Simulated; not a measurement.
**Charge state +1 of V_Na in NaCl (Fm-3m)**

Aim: the structure, spin and electronic states of V_Na in NaCl (Fm-3m) with charge +1. The model is a cell of 54 host atoms with 1 Na taken out.

Program: an electronic-structure code. Level of theory: plane-wave PAW DFT, PBEsol; relaxation and single points of a defect supercell at fixed charge in a uniform background. Results are calculated unless marked as measured.

### 1. The structure

The cell holds 53 atoms: 26 Na and 27 Cl. Cell: a = 11.883 Å, b = 11.883 Å, c = 11.883 Å, α = 60.0°, β = 60.0°, γ = 60.0°. It derives from NaCl (space group Fm-3m). Nearest the centre at fractional (0.667, 0.667, 0.333): Cl28 at 2.80 Å, Cl44 at 2.80 Å, Cl32 at 2.80 Å, Cl46 at 2.80 Å, Cl34 at 2.80 Å, Cl50 at 2.80 Å, Na35 at 3.96 Å, Na39 at 3.96 Å. The cell carries charge +1.

As a file:

```xyz
53
Lattice="0.0000 8.4029 8.4029 8.4029 0.0000 8.4029 8.4029 8.4029 0.0000" Properties=species:S:1:pos:R:3 pbc="T T T"
Na    0.0000    0.0000    0.0000
Cl    2.8010    2.8010    2.8010
Na    2.8010    2.8010    0.0000
Cl    5.6019    5.6019    2.8010
Na    5.6019    5.6019    0.0000
Cl    8.4029    8.4029    2.8010
Na    2.8010    0.0000    2.8010
Cl    5.6019    2.8010    5.6019
Na    5.6019    2.8010    2.8010
Cl    8.4029    5.6019    5.6019
Na    8.4029    5.6019    2.8010
Cl   11.2038    8.4029    5.6019
Na    5.6019    0.0000    5.6019
Cl    8.4029    2.8010    8.4029
Na    8.4029    2.8010    5.6019
Cl   11.2038    5.6019    8.4029
Na   11.2038    5.6019    5.6019
Cl   14.0048    8.4029    8.4029
Na    0.0000    2.8010    2.8010
Cl    2.8010    5.6019    5.6019
Na    2.8010    5.6019    2.8010
Cl    5.6019    8.4029    5.6019
Na    5.6019    8.4029    2.8010
Cl    8.4029   11.2038    5.6019
Na    2.8010    2.8010    5.6019
Cl    5.6019    5.6019    8.4029
Na    5.6019    5.6019    5.6019
Cl    8.4029    8.4029    8.4029
Na    8.4029    8.4029    5.6019
Cl   11.2038   11.2038    8.4029
Na    5.6019    2.8010    8.4029
Cl    8.4029    5.6019   11.2038
Na    8.4029    5.6019    8.4029
Cl   11.2038    8.4029   11.2038
Na   11.2038    8.4029    8.4029
Cl   14.0048   11.2038   11.2038
Na    0.0000    5.6019    5.6019
Cl    2.8010    8.4029    8.4029
Na    2.8010    8.4029    5.6019
Cl    5.6019   11.2038    8.4029
Na    5.6019   11.2038    5.6019
Cl    8.4029   14.0048    8.4029
Na    2.8010    5.6019    8.4029
Cl    5.6019    8.4029   11.2038
Na    5.6019    8.4029    8.4029
Cl    8.4029   11.2038   11.2038
Na    8.4029   11.2038    8.4029
Cl   11.2038   14.0048   11.2038
Na    5.6019    5.6019   11.2038
Cl    8.4029    8.4029   14.0048
Cl   11.2038   11.2038   14.0048
Na   11.2038   11.2038   11.2038
Cl   14.0048   14.0048   14.0048
```

Screening for the image-charge correction: ε∞ = 2.56, ε0 = 6.02, from a response run on this crystal (DFPT, PBEsol) at that run's own cell.

The cell's shortest repeat is 11.9 Å.

The total moment is held at 2 μB.

### 2. Geometry, PBEsol

Random displacements of about 0.05 Å break the site symmetry at the start, so that the relaxation can reach a distorted minimum if there is one. Forces are taken at one point at (¼, ¼, ¼). The cell holds 1 electron fewer than the neutral one, with a uniform background that keeps it neutral on the whole. The moment is locked at 2 μB to get this spin state; other moments, where tried, are runs of their own.

The input, qp1_M2.relax/input.yaml:

```yaml
crystal:
  lattice:
    - [0.0, 2.80096063, 2.80096063]
    - [2.80096063, 0.0, 2.80096063]
    - [2.80096063, 2.80096063, 0.0]
  atoms:
    - { symbol: Na, position: [0.0, 0.0, 0.0] }
    - { symbol: Cl, position: [0.5, 0.5, 0.5] }
  supercell: [3, 3, 3]
  defects: [{ vacancy: 50 }]
total_charge: 1
basis:
  ecutwfc: 420
  xc_grid: 2
hamiltonian:
  xc: pbesol
  pseudopotentials: { kind: paw, paw: { folder: soft_1 }, xc_functional: pbe }
kpoints:
  mp_grid: { grid: [1, 1, 1], shift: [0.25, 0.25, 0.25] }
magnetization:
  spin_polarized: true
  initial_magnetization: 2
  spin_locking: { lock_magnetization: hard }
scf:
  occupations: { method: fixed }
  max_iter: 60
output:
  forces: true
  charged_corrections: { epsilon: 2.56, static_epsilon: 6.02 }
relax:
  f_tol: 0.02
  max_steps: 80
  random_displacement: { amplitude: 0.05, seed: 6414 }
checkpoint:
  write: "../qp1_M2.relax.run"
  compress: false
  write_wavefunctions: true
  write_every: 100000
```

Launch:

```
$ dft run input.yaml --threads 4 --pin off --max-ram 15073MiB --backend cpu --events-out ev --progress --plain --runs-dir out
```

Numbers of over 12 decimals in the logs are rounded to 6 here.

Output:

```text
[... repeated set-up lines and file paths are left out, and long positions are rounded to six places ...]
Engine: dft, x86_64-unknown-linux-gnu
Pseudopotentials: kind: paw
Pseudopotential: Na, paw, valence charge 9, recommended cutoff 420 eV (normal), soft_1/Na.paw
Pseudopotential: Cl, paw, valence charge 7, recommended cutoff 420 eV (normal), soft_1/Cl.paw
Functional definition: PBEsol
  exchange = pbesol_x
  correlation = pbesol_c
Crystal: 53 atoms, lattice volume = 1186.628 Å³
Basis set: ecut = 420 eV, 23289 PW (Γ), exchange–correlation on 160×160×160 points (8 copies of the dense FFT grid, shifted against one another)
Bands: 265, of which v1, the nominal top of the filled ones, is band 211 counted from 1 (210 counted from 0)
Symmetry: 1 space group operations
k-points: 1
Non-local potential: Na, projectors of the file, l = 0: 3, l = 1: 2, l = 2: 1
Non-local potential: Cl, projectors of the file, l = 0: 2, l = 1: 2, l = 2: 1
PAW form: soft (Blöchl's): semilocal exchange-correlation on the pseudo side does not see the compensation charge
PAW frozen core: Na, regenerated for the run's functional, and the local potential with it (the file was generated under x = pbe(κ = 0.804, μ = 0.219515), c = pbe(β = 0.066725))
PAW frozen core: Cl, regenerated for the run's functional, and the local potential with it (the file was generated under x = pbe(κ = 0.804, μ = 0.219515), c = pbe(β = 0.066725))
PAW one-centre angular grid: Na, 110 points (default); XC on 64 Gauss nodes
PAW one-centre angular grid: Cl, 110 points (default); XC on 64 Gauss nodes
Initial density: superposition of atomic densities (chi_scale 0.1, normalization cell, long waves kept (reshape's long-wave potential 0.26 eV rms))
Starting moments: Σ|m| = 2 μB on 53 of 53 sites
Initial wavefunctions: pseudopotential atomic-orbital guess
Functional: x = pbesol(κ = 0.804, μ = 0.123457), c = pbesol(β = 0.046)
SCF iter   1: F=—  HF=-67139.078676 eV  |F-HF|=—  |Δ(HF+E_count)|=         —  Δρ=4.27e-2 (↑3.63e-2 ↓4.27e-2)  dr2=6.76e1  dr2_m=3.47e-1  M=2.000 μB ∫|m|=2.077 μB  β_m=0.30  ethr=3.10e-3  ⟨swp⟩=6.0  Hψ=1486  notcnv=0  defer=96
preconditioner: auto → Resta (q_TF=auto, 2.296 Å⁻¹)  ε∞=3.0  [insulator: Δε(μ)=0.068 eV  Ē_g=11.269 eV  n_scr=258 (ndim 8)  ℏωp=15.8 eV  f_vac=0.005  ε∞_Penn≈3.0]
spin=Collinear: Resta preconditioning applied to the charge; magnetization (m = ρ↑ − ρ↓) channel mixes plain (no charge-response kernel on spin).
SCF iter   2: F=—  HF=-67119.323084 eV  |F-HF|=—  |Δ(HF+E_count)|=    1.98e1  Δρ=2.67e-2 (↑2.07e-2 ↓2.67e-2)  dr2=2.90e1  dr2_m=3.54e-1  M=2.000 μB ∫|m|=2.081 μB  β_m=0.49  ethr=3.10e-3  ⟨swp⟩=3.0  Hψ=950  notcnv=0  defer=104
SCF iter   3: F=—  HF=-67111.170224 eV  |F-HF|=—  |Δ(HF+E_count)|=    8.15e0  Δρ=1.91e-2 (↑6.39e-3 ↓1.91e-2)  dr2=1.60e1  dr2_m=7.05e-1  M=2.000 μB ∫|m|=2.203 μB  β_m=0.42  ethr=3.10e-3  ⟨swp⟩=3.5  Hψ=1076  notcnv=0  defer=104
SCF iter   4: F=—  HF=-67108.556975 eV  |F-HF|=—  |Δ(HF+E_count)|=    2.61e0  Δρ=1.31e-2 (↑4.37e-3 ↓1.31e-2)  dr2=7.27e0  dr2_m=3.84e-1  M=2.000 μB ∫|m|=2.165 μB  β_m=0.57  ethr=3.10e-3  ⟨swp⟩=2.0  Hψ=651  notcnv=0  defer=104
SCF iter   5: F=—  HF=-67108.133774 eV  |F-HF|=—  |Δ(HF+E_count)|=   4.23e-1  Δρ=1.30e-2 (↑2.85e-3 ↓1.30e-2)  dr2=7.63e0  dr2_m=4.14e-1  M=2.000 μB ∫|m|=2.154 μB  β_m=0.56  ethr=1.72e-3  ⟨swp⟩=2.5  Hψ=679  notcnv=0  defer=104
SCF iter   6: F=—  HF=-67107.902527 eV  |F-HF|=—  |Δ(HF+E_count)|=   2.31e-1  Δρ=1.03e-2 (↑1.64e-3 ↓1.03e-2)  dr2=4.11e0  dr2_m=2.57e-1  M=2.000 μB ∫|m|=2.137 μB  β_m=0.46  ethr=1.72e-3  ⟨swp⟩=3.0  Hψ=589  notcnv=0  defer=104
SCF iter   7: F=—  HF=-67107.674353 eV  |F-HF|=—  |Δ(HF+E_count)|=   2.28e-1  Δρ=7.88e-3 (↑1.26e-3 ↓7.88e-3)  dr2=2.67e0  dr2_m=1.52e-1  M=2.000 μB ∫|m|=2.119 μB  β_m=0.45  ethr=9.75e-4  ⟨swp⟩=1.5  Hψ=498  notcnv=0  defer=104
SCF iter   8: F=—  HF=-67107.486566 eV  |F-HF|=—  |Δ(HF+E_count)|=   1.88e-1  Δρ=4.91e-3 (↑8.85e-4 ↓4.91e-3)  dr2=1.05e0  dr2_m=6.45e-2  M=2.000 μB ∫|m|=2.086 μB  β_m=0.48  ethr=6.32e-4  ⟨swp⟩=1.5  Hψ=505  notcnv=0  defer=104
SCF iter   9: F=—  HF=-67107.451532 eV  |F-HF|=—  |Δ(HF+E_count)|=   3.50e-2  Δρ=6.24e-3 (↑8.02e-4 ↓6.24e-3)  dr2=1.37e0  dr2_m=9.90e-2  M=2.000 μB ∫|m|=2.087 μB  β_m=0.41  ethr=2.49e-4  ⟨swp⟩=3.0  Hψ=668  notcnv=0  defer=104
SCF iter  10: F=—  HF=-67107.395643 eV  |F-HF|=—  |Δ(HF+E_count)|=   5.59e-2  Δρ=2.40e-3 (↑4.50e-4 ↓2.40e-3)  dr2=1.97e-1  dr2_m=1.59e-2  M=2.000 μB ∫|m|=2.069 μB  β_m=0.43  ethr=2.49e-4  ⟨swp⟩=1.5  Hψ=436  notcnv=0  defer=104
SCF iter  11: F=—  HF=-67107.416298 eV  |F-HF|=—  |Δ(HF+E_count)|=   2.07e-2  Δρ=4.79e-3 (↑3.38e-4 ↓4.79e-3)  dr2=9.60e-1  dr2_m=6.08e-2  M=2.000 μB ∫|m|=2.086 μB  β_m=0.31  ethr=4.67e-5  ⟨swp⟩=2.0  Hψ=590  notcnv=0  defer=104  recentre
SCF iter  12: F=—  HF=-67107.393280 eV  |F-HF|=—  |Δ(HF+E_count)|=   2.30e-2  Δρ=2.46e-3 (↑3.17e-4 ↓2.46e-3)  dr2=2.32e-1  dr2_m=1.65e-2  M=2.000 μB ∫|m|=2.071 μB  β_m=0.31  ethr=4.67e-5  ⟨swp⟩=2.0  Hψ=449  notcnv=0  defer=104
SCF iter  13: F=—  HF=-67107.387916 eV  |F-HF|=—  |Δ(HF+E_count)|=   5.36e-3  Δρ=1.21e-3 (↑1.67e-4 ↓1.21e-3)  dr2=4.65e-2  dr2_m=4.09e-3  M=2.000 μB ∫|m|=2.071 μB  β_m=0.37  ethr=4.67e-5  ⟨swp⟩=1.0  Hψ=435  notcnv=0  defer=103
SCF iter  14: F=—  HF=-67107.387486 eV  |F-HF|=—  |Δ(HF+E_count)|=   4.29e-4  Δρ=1.16e-3 (↑9.38e-5 ↓1.16e-3)  dr2=4.70e-2  dr2_m=3.50e-3  M=2.000 μB ∫|m|=2.073 μB  β_m=0.30  ethr=1.10e-5  ⟨swp⟩=2.5  Hψ=444  notcnv=0  defer=104
SCF iter  15: F=—  HF=-67107.385968 eV  |F-HF|=—  |Δ(HF+E_count)|=   1.52e-3  Δρ=7.06e-4 (↑8.12e-5 ↓7.06e-4)  dr2=1.86e-2  dr2_m=1.37e-3  M=2.000 μB ∫|m|=2.073 μB  β_m=0.27  ethr=1.10e-5  ⟨swp⟩=1.0  Hψ=435  notcnv=0  defer=104
SCF iter  16: F=—  HF=-67107.385760 eV  |F-HF|=—  |Δ(HF+E_count)|=   2.09e-4  Δρ=2.85e-4 (↑6.40e-5 ↓2.85e-4)  dr2=2.29e-3  dr2_m=2.51e-4  M=2.000 μB ∫|m|=2.073 μB  β_m=0.24  ethr=4.41e-6  ⟨swp⟩=1.0  Hψ=435  notcnv=0  defer=103
SCF iter  17: F=—  HF=-67107.386622 eV  |F-HF|=—  |Δ(HF+E_count)|=   8.62e-4  Δρ=1.90e-4 (↑5.18e-5 ↓1.90e-4)  dr2=1.14e-3  dr2_m=1.04e-4  M=2.000 μB ∫|m|=2.073 μB  β_m=0.21  ethr=5.43e-7  ⟨swp⟩=1.0  Hψ=530  notcnv=0  defer=98
SCF iter  18: F=—  HF=-67107.386635 eV  |F-HF|=—  |Δ(HF+E_count)|=   1.33e-5  Δρ=1.61e-4 (↑3.70e-5 ↓1.61e-4)  dr2=9.43e-4  dr2_m=7.48e-5  M=2.000 μB ∫|m|=2.073 μB  β_m=0.19  ethr=2.69e-7  ⟨swp⟩=1.5  Hψ=518  notcnv=0  defer=98
SCF iter  19: F=—  HF=-67107.386630 eV  |F-HF|=—  |Δ(HF+E_count)|=   5.37e-6  Δρ=1.10e-4 (↑2.66e-5 ↓1.10e-4)  dr2=4.55e-4  dr2_m=3.56e-5  M=2.000 μB ∫|m|=2.073 μB  β_m=0.29  ethr=2.24e-7  ⟨swp⟩=1.0  Hψ=435  notcnv=0  defer=99
[...]
SCF iter   7: F=—  HF=-67107.603556 eV  |F-HF|=—  |Δ(HF+E_count)|=   1.09e-4  Δρ=7.65e-5 (↑3.12e-5 ↓7.65e-5)  dr2=2.81e-4  dr2_m=1.06e-5  M=2.000 μB ∫|m|=2.073 μB  β_m=0.31  ethr=1.17e-7  ⟨swp⟩=2.0  Hψ=713  notcnv=0  defer=95
SCF iter   8: F=—  HF=-67107.603530 eV  |F-HF|=—  |Δ(HF+E_count)|=   2.56e-5  Δρ=3.60e-5 (↑1.46e-5 ↓3.60e-5)  dr2=6.65e-5  dr2_m=2.75e-6  M=2.000 μB ∫|m|=2.073 μB  β_m=0.33  ethr=6.65e-8  ⟨swp⟩=1.0  Hψ=435  notcnv=0  defer=95
SCF iter   9: F=—  HF=-67107.604395 eV  |F-HF|=—  |Δ(HF+E_count)|=   8.65e-4  Δρ=4.03e-5 (↑8.07e-6 ↓4.03e-5)  dr2=6.31e-5  dr2_m=4.05e-6  M=2.000 μB ∫|m|=2.073 μB  β_m=0.25  ethr=1.58e-8  ⟨swp⟩=2.0  Hψ=438  notcnv=0  defer=95
SCF iter  10: F=—  HF=-67107.604393 eV  |F-HF|=—  |Δ(HF+E_count)|=   2.70e-6  Δρ=1.04e-5 (↑6.07e-6 ↓1.04e-5)  dr2=4.04e-6  dr2_m=2.25e-7  M=2.000 μB ∫|m|=2.073 μB  β_m=0.29  ethr=1.50e-8  ⟨swp⟩=1.0  Hψ=435  notcnv=0  defer=95
SCF iter  11: F=—  HF=-67107.604392 eV  |F-HF|=—  |Δ(HF+E_count)|=   8.82e-8  Δρ=6.62e-6 (↑3.43e-6 ↓6.62e-6)  dr2=1.72e-6  dr2_m=1.07e-7  M=2.000 μB ∫|m|=2.073 μB  β_m=0.31  ethr=9.57e-10  ⟨swp⟩=2.0  Hψ=595  notcnv=0  defer=95
SCF iter  12: F=—  HF=-67107.604393 eV  |F-HF|=—  |Δ(HF+E_count)|=   3.68e-8  Δρ=3.61e-6 (↑1.94e-6 ↓3.61e-6)  dr2=4.05e-7  dr2_m=2.94e-8  M=2.000 μB ∫|m|=2.073 μB  β_m=0.37  ethr=4.07e-10  ⟨swp⟩=1.0  Hψ=435  notcnv=0  defer=95
SCF iter  13: F=—  HF=-67107.604393 eV  |F-HF|=—  |Δ(HF+E_count)|=   5.46e-8  Δρ=5.42e-6 (↑1.05e-6 ↓5.42e-6)  dr2=1.22e-6  dr2_m=7.50e-8  M=2.000 μB ∫|m|=2.073 μB  β_m=0.29  ethr=9.60e-11  ⟨swp⟩=2.0  Hψ=542  notcnv=0  defer=95  recentre
SCF iter  14: F=—  HF=-67107.604393 eV  |F-HF|=—  |Δ(HF+E_count)|=   2.70e-8  Δρ=1.97e-6 (↑8.91e-7 ↓1.97e-6)  dr2=1.50e-7  dr2_m=9.37e-9  M=2.000 μB ∫|m|=2.073 μB  β_m=0.27  ethr=9.60e-11  ⟨swp⟩=1.5  Hψ=436  notcnv=0  defer=95
SCF iter  15: F=—  HF=-67107.604393 eV  |F-HF|=—  |Δ(HF+E_count)|=   1.25e-8  Δρ=2.50e-6 (↑4.38e-7 ↓2.50e-6)  dr2=2.67e-7  dr2_m=1.73e-8  M=2.000 μB ∫|m|=2.073 μB  β_m=0.20  ethr=2.37e-11  ⟨swp⟩=3.0  Hψ=1147  notcnv=0
iter 16 did not close the SCF: its close was put off for a magnetic moment that had not settled (scf_convergence_deferred on its scf_iter line)
SCF iter  16: F=-67107.604393 eV  HF=-67107.604393 eV  |F-HF|=3.73e-8  |Δ(HF+E_count)|=   3.64e-9  Δρ=1.09e-6 (↑3.11e-7 ↓1.09e-6)  dr2=4.76e-8  dr2_m=3.32e-9  M=2.000 μB ∫|m|=2.073 μB  β_m=0.34  ethr=2.37e-11  ⟨swp⟩=1.0  Hψ=973  notcnv=0
SCF iter  17: F=-67107.604393 eV  HF=-67107.604393 eV  |F-HF|=3.20e-9  |Δ(HF+E_count)|=  8.73e-10  Δρ=3.31e-7 (↑1.16e-7 ↓3.31e-7)  dr2=4.53e-9  dr2_m=3.11e-10  M=2.000 μB ∫|m|=2.073 μB  ethr=1.13e-11  ⟨swp⟩=1.0  Hψ=973  notcnv=0
SCF 4 converged in 17 iterations: F = -67107.604393 eV  dr2 = 4.53e-9
relax step   4: F+E_penalty+E_count = -67107.60439256 eV  Δ(F+E_penalty+E_count) = -9.862e-4 eV  max|allowed force component| = 7.609e-3 eV/Å  Δτ_max = 0.0117 Å  (17 SCF iters, accepted)
NSCF: frozen V_eff on 1 k-points
the search or the solves at the SCF's close seem to have found levels that the self-consistency loop had missed (the run counts 3). By its estimate they hold under 1e-12 electrons; where the run keeps them, the occupations were computed again with them
SCF converged after 17 iterations
Stability checked in part: among states of this total moment the steps that led to this state did not find it unstable. No probe was made; neither looks for a lower state of another moment (fixed_total_moment; see scf.lower_state_search)
Magnetization: 2.0000 μB (212.0000 up, 210.0000 down)
Absolute magnetization: 2.0744 μB (∫|ρ↑−ρ↓|, with the PAW one-centre terms)
Spin contamination: 0.0006 ħ² per cell (⟨S²⟩ above its minimum at these occupations)
Per-site moments (μB) at R_I (Å): [(0.000629981, 1.128071), (0.059875, 1.154790), (8.573600371472072e-5, 1.154773), [... 50 left out ...]
Free energy (F): -67107.604393 eV
Harris-Foulkes:  -67107.604393 eV  (|F-HF|=3.20e-9)
Internal energy: -67107.604393 eV  (E = F + TS)
E sigma→0 (E₀):  -67107.604393 eV
Fermi energy:    0.934579 (↑ 0.882704, ↓ 0.934579) eV
--- Per-component energies (eV) ---
  E_band       = -6130.852910
  E_kinetic    = 7074.188380
  E_local      = -44347.194150  (includes V_loc(G=0)·N_el)
  E_nonlocal   = 8100.659229
  E_hartree    = 15015.291778
  E_xc         = -3824.593006
  E_vxc        = -4364.474021  (∫ρ·V_xc dr)
  E_paw        = -24695.127972  (= ΣΔE_a)
  E_vpaw       = -2624.619440  (= ΣTr[D̂ρ^β])
  E_aug_tail   = 0.003503  (compensation charges beyond the density's cutoff)
  E_ewald      = -24434.371864
  E_core_change = 3.539709  (= ΣΔE_core)
  E_smearing   = -0.000000  (= −TS)
  E_closure    = 0.000000  (closes the sum)
  E_deformation_potential = 10.017743  (in the stress; not in F)
  Σ components = -67107.604393   (vs F -67107.604393, Δ=0.00e0)
--- Forces (eV/Å), atoms counted from 1 ---
  atom   1  Na     0.00051780    -0.00040659    -0.00648802
  atom   2  Cl    -0.00437342    -0.00353363     0.00064246
  [... 25 atoms left out ...]
  atom  28  Cl     0.00018022     0.00033843    -0.00423264
  [... 3 atoms left out ...]
  atom  32  Cl     0.00097553    -0.00287800     0.00024218
  atom  33  Na    -0.00046942    -0.00014948    -0.00034305
  atom  34  Cl     0.00245651    -0.00095054    -0.00068442
  atom  35  Na    -0.00100633    -0.00023342     0.00066605
  [... 8 atoms left out ...]
  atom  44  Cl    -0.00296050     0.00092110     0.00048771
  [... 1 atom left out ...]
  atom  46  Cl    -0.00052265     0.00351592    -0.00051329
  atom  47  Na    -0.00016272    -0.00076856     0.00061755
  [... 2 atoms left out ...]
  atom  50  Cl    -0.00112331    -0.00065813     0.00330229
  [... 1 atom left out ...]
  atom  52  Na     0.00029702     0.00029171     0.00055431
  [... 1 atom left out ...]
  max |Σ_I F_I| component: 1.19e-5 eV/Å
--- Charged-cell corrections in eV (Makov–Payne, q = +1.000 e, ε = 6.020) ---
  F (periodic)     = -67107.604393  (uncorrected; the corrections below are reported, never added to it)
  E_corr1          = +0.326282  (monopole, q²α_M/2εL)
  F Makov-Payne    = -67107.278110  (F + E_corr1; no measured alignment; for a localised charge, not one spread in a band: unchecked)
  no potential alignment in this run, which stands beside a crystal: run the host's input off dft write-host-input, and read the two finished runs by dft place-levels (neither reads a slab, a wire or a sheet, whose cell leaves a vacuum)
--- Band table (eV) ---
  k-point 0 ↑: bands = ["-47.5508", "-47.5489", "-47.5475", "-47.5473", [... 257 left out ...] "10.9043", "10.9044", "10.9115", "10.9689"]
  k-point 0 ↓: bands = ["-47.5509", "-47.5489", "-47.5475", "-47.5472", [... 257 left out ...] "10.9221", "10.9222", "10.9285", "10.9874"]
--- Relaxed structure (4 steps of the walk, 4 accepted, 0 SCFs on fresh bases) ---
  F+E_penalty+E_count = -67107.60439256 eV   max|allowed force component| = 7.609e-3 eV/Å
  atoms:
    - { symbol: Na, position: [0.002515, 0.002289, -0.001623] }
    - { symbol: Cl, position: [0.167370, 0.167200, 0.166436] }
    [... 25 atoms left out ...]
    - { symbol: Cl, position: [0.494808, 0.494665, 0.505159] }
    [... 3 atoms left out ...]
    - { symbol: Cl, position: [0.494765, 0.839629, 0.160062] }
    - { symbol: Na, position: [0.336734, 0.667090, 0.332646] }
    - { symbol: Cl, position: [0.494741, 0.839655, 0.505243] }
    - { symbol: Na, position: [0.337842, 0.667132, 0.662156] }
    [... 8 atoms left out ...]
    - { symbol: Cl, position: [0.839834, 0.494551, 0.160057] }
    [... 1 atom left out ...]
    - { symbol: Cl, position: [0.839811, 0.494591, 0.505140] }
    - { symbol: Na, position: [0.667298, 0.337669, 0.662127] }
    [... 2 atoms left out ...]
    - { symbol: Cl, position: [0.839754, 0.839603, 0.160220] }
    [... 1 atom left out ...]
    - { symbol: Na, position: [0.667328, 0.667098, 0.663226] }
    [... 1 atom left out ...]
```

The job ended after 2.2 min (4 threads of Intel Xeon Platinum 8559C (Emerald Rapids), shared host; peak memory 3.4 GiB; 8.4 min of CPU time).

Relaxation path:

| step | energy less that of the first step (eV) | largest force component (eV/Å) |
| --- | --- | --- |
| 1 | 0.0000 | 0.1649 |
| 2 | -0.1824 | 0.0995 |
| 3 | -0.2168 | 0.0243 |
| 4 | -0.2178 | 0.0076 |

The atoms that moved most (Å, from the sites as typed, ahead of the random displacement, the mean shift of all atoms taken out):

| atom | dx | dy | dz | length |
| --- | --- | --- | --- | --- |
| Cl44 | -0.099 | -0.001 | 0.000 | 0.099 |
| Cl32 | -0.001 | -0.099 | 0.000 | 0.099 |
| Cl34 | 0.099 | 0.000 | 0.000 | 0.099 |
| Cl46 | 0.000 | 0.098 | 0.000 | 0.098 |
| Cl50 | 0.000 | 0.000 | 0.098 | 0.098 |
| Cl28 | 0.000 | 0.000 | -0.097 | 0.097 |
| Na21 | -0.033 | 0.033 | 0.000 | 0.047 |
| Na47 | 0.000 | -0.033 | 0.033 | 0.046 |

The largest force component ends at 0.0076 eV/Å, within the tolerance of 0.02 eV/Å. The energy fell by 0.22 eV, counted from the randomly displaced start.

The atoms nearest to the centre after the run:

| atom | distance (Å) |
| --- | --- |
| Cl28 | 2.889 |
| Cl34 | 2.898 |
| Cl46 | 2.899 |
| Cl32 | 2.900 |
| Cl44 | 2.902 |
| Cl50 | 2.908 |
| Na35 | 3.908 |
| Na47 | 3.908 |
| Na21 | 3.913 |
| Na9 | 3.916 |
| Na37 | 3.921 |
| Na33 | 3.922 |
| Na13 | 3.922 |
| Na45 | 3.923 |
| Na52 | 3.927 |
| Na49 | 3.931 |

(Part 1 of 2 ends here.)

[Logs are printed without paths, hosts, clocks, repeated set-up lines and the standing remarks that a program may print on its own settings, such as how far it seeks lower states.]

[Hosts, paths, dates, database ids (printed as entryN), source tags and the programs' standing remarks are cut or masked in the printed files.]

[A defect's name tells the site on which it was built; relaxed atoms can leave that site.]

[For some hosts the program warned that the k-mesh of the response run may be too coarse for force constants and the static dielectric constant; such warnings are not shown here.]
